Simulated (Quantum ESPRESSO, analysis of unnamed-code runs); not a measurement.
# Calculated records

### Na2WO4 (Fd-3m):H_i (+1), modes by finite differences (Quantum ESPRESSO)

The cell holds 57 atoms: 16 Na, 8 W, 32 O and 1 H. Cell: a = 9.115 Å, b = 9.115 Å, c = 9.115 Å, α = 90.0°, β = 90.0°, γ = 90.0°. It derives from Na2WO4. Nearest the centre at fractional (0.443, 0.443, 0.443): O53 at 0.93 Å, W24 at 1.00 Å, H57 at 1.69 Å, O42 at 2.24 Å, O47 at 2.31 Å, O52 at 2.34 Å, O31 at 3.02 Å, Na1 at 3.08 Å. The cell carries charge +1.

- method: Quantum ESPRESSO plane-wave DFT, PBEsol, GBRV 1.5 PBEsol potentials; relaxation of all atoms of a defect supercell at fixed charge in a uniform background (and 2 further levels or steps)
- program: Quantum ESPRESSO 7.5 and analysis of the unnamed code runs 0.2.0
- settings of one run: cutoff 612.256 eV, 232 bands, valence O: 6.0, H: 1.0, W: 14.0, Na: 9.0 e, potential kinds O: us, H: us, W: us, Na: us
- cost: 25 runs, 67 min in all on 4 MPI ranks of Arm Neoverse V2, shared host (the runs of this entry)
- notes: The cell carries charge +1 in a uniform background. The program’s warnings: negative rho. Limits: harmonic modes at zero temperature, one cell at the zone centre, and PBEsol’s own bond lengths, which move frequencies by a few per cent; hydrogen in a bridge or a short hydrogen bond is strongly anharmonic, and modes on the outer displaced atoms depend on the cut.
- atoms displaced: 4
- highest modes: 1985, 1343, 1024, 730 cm⁻¹
- highest mode lies on: H57, share 0.91

The highest mode lies at 1985 cm⁻¹, with a share of 0.91 on H57. In the relaxed cell the nearest neighbours of H57 are O53 at 1.08 Å, O31 at 1.45 Å and Na9 at 2.16 Å.

[Hosts, paths, dates, database ids (printed as entryN), source tags and the programs' standing remarks are cut or masked in the printed files.]
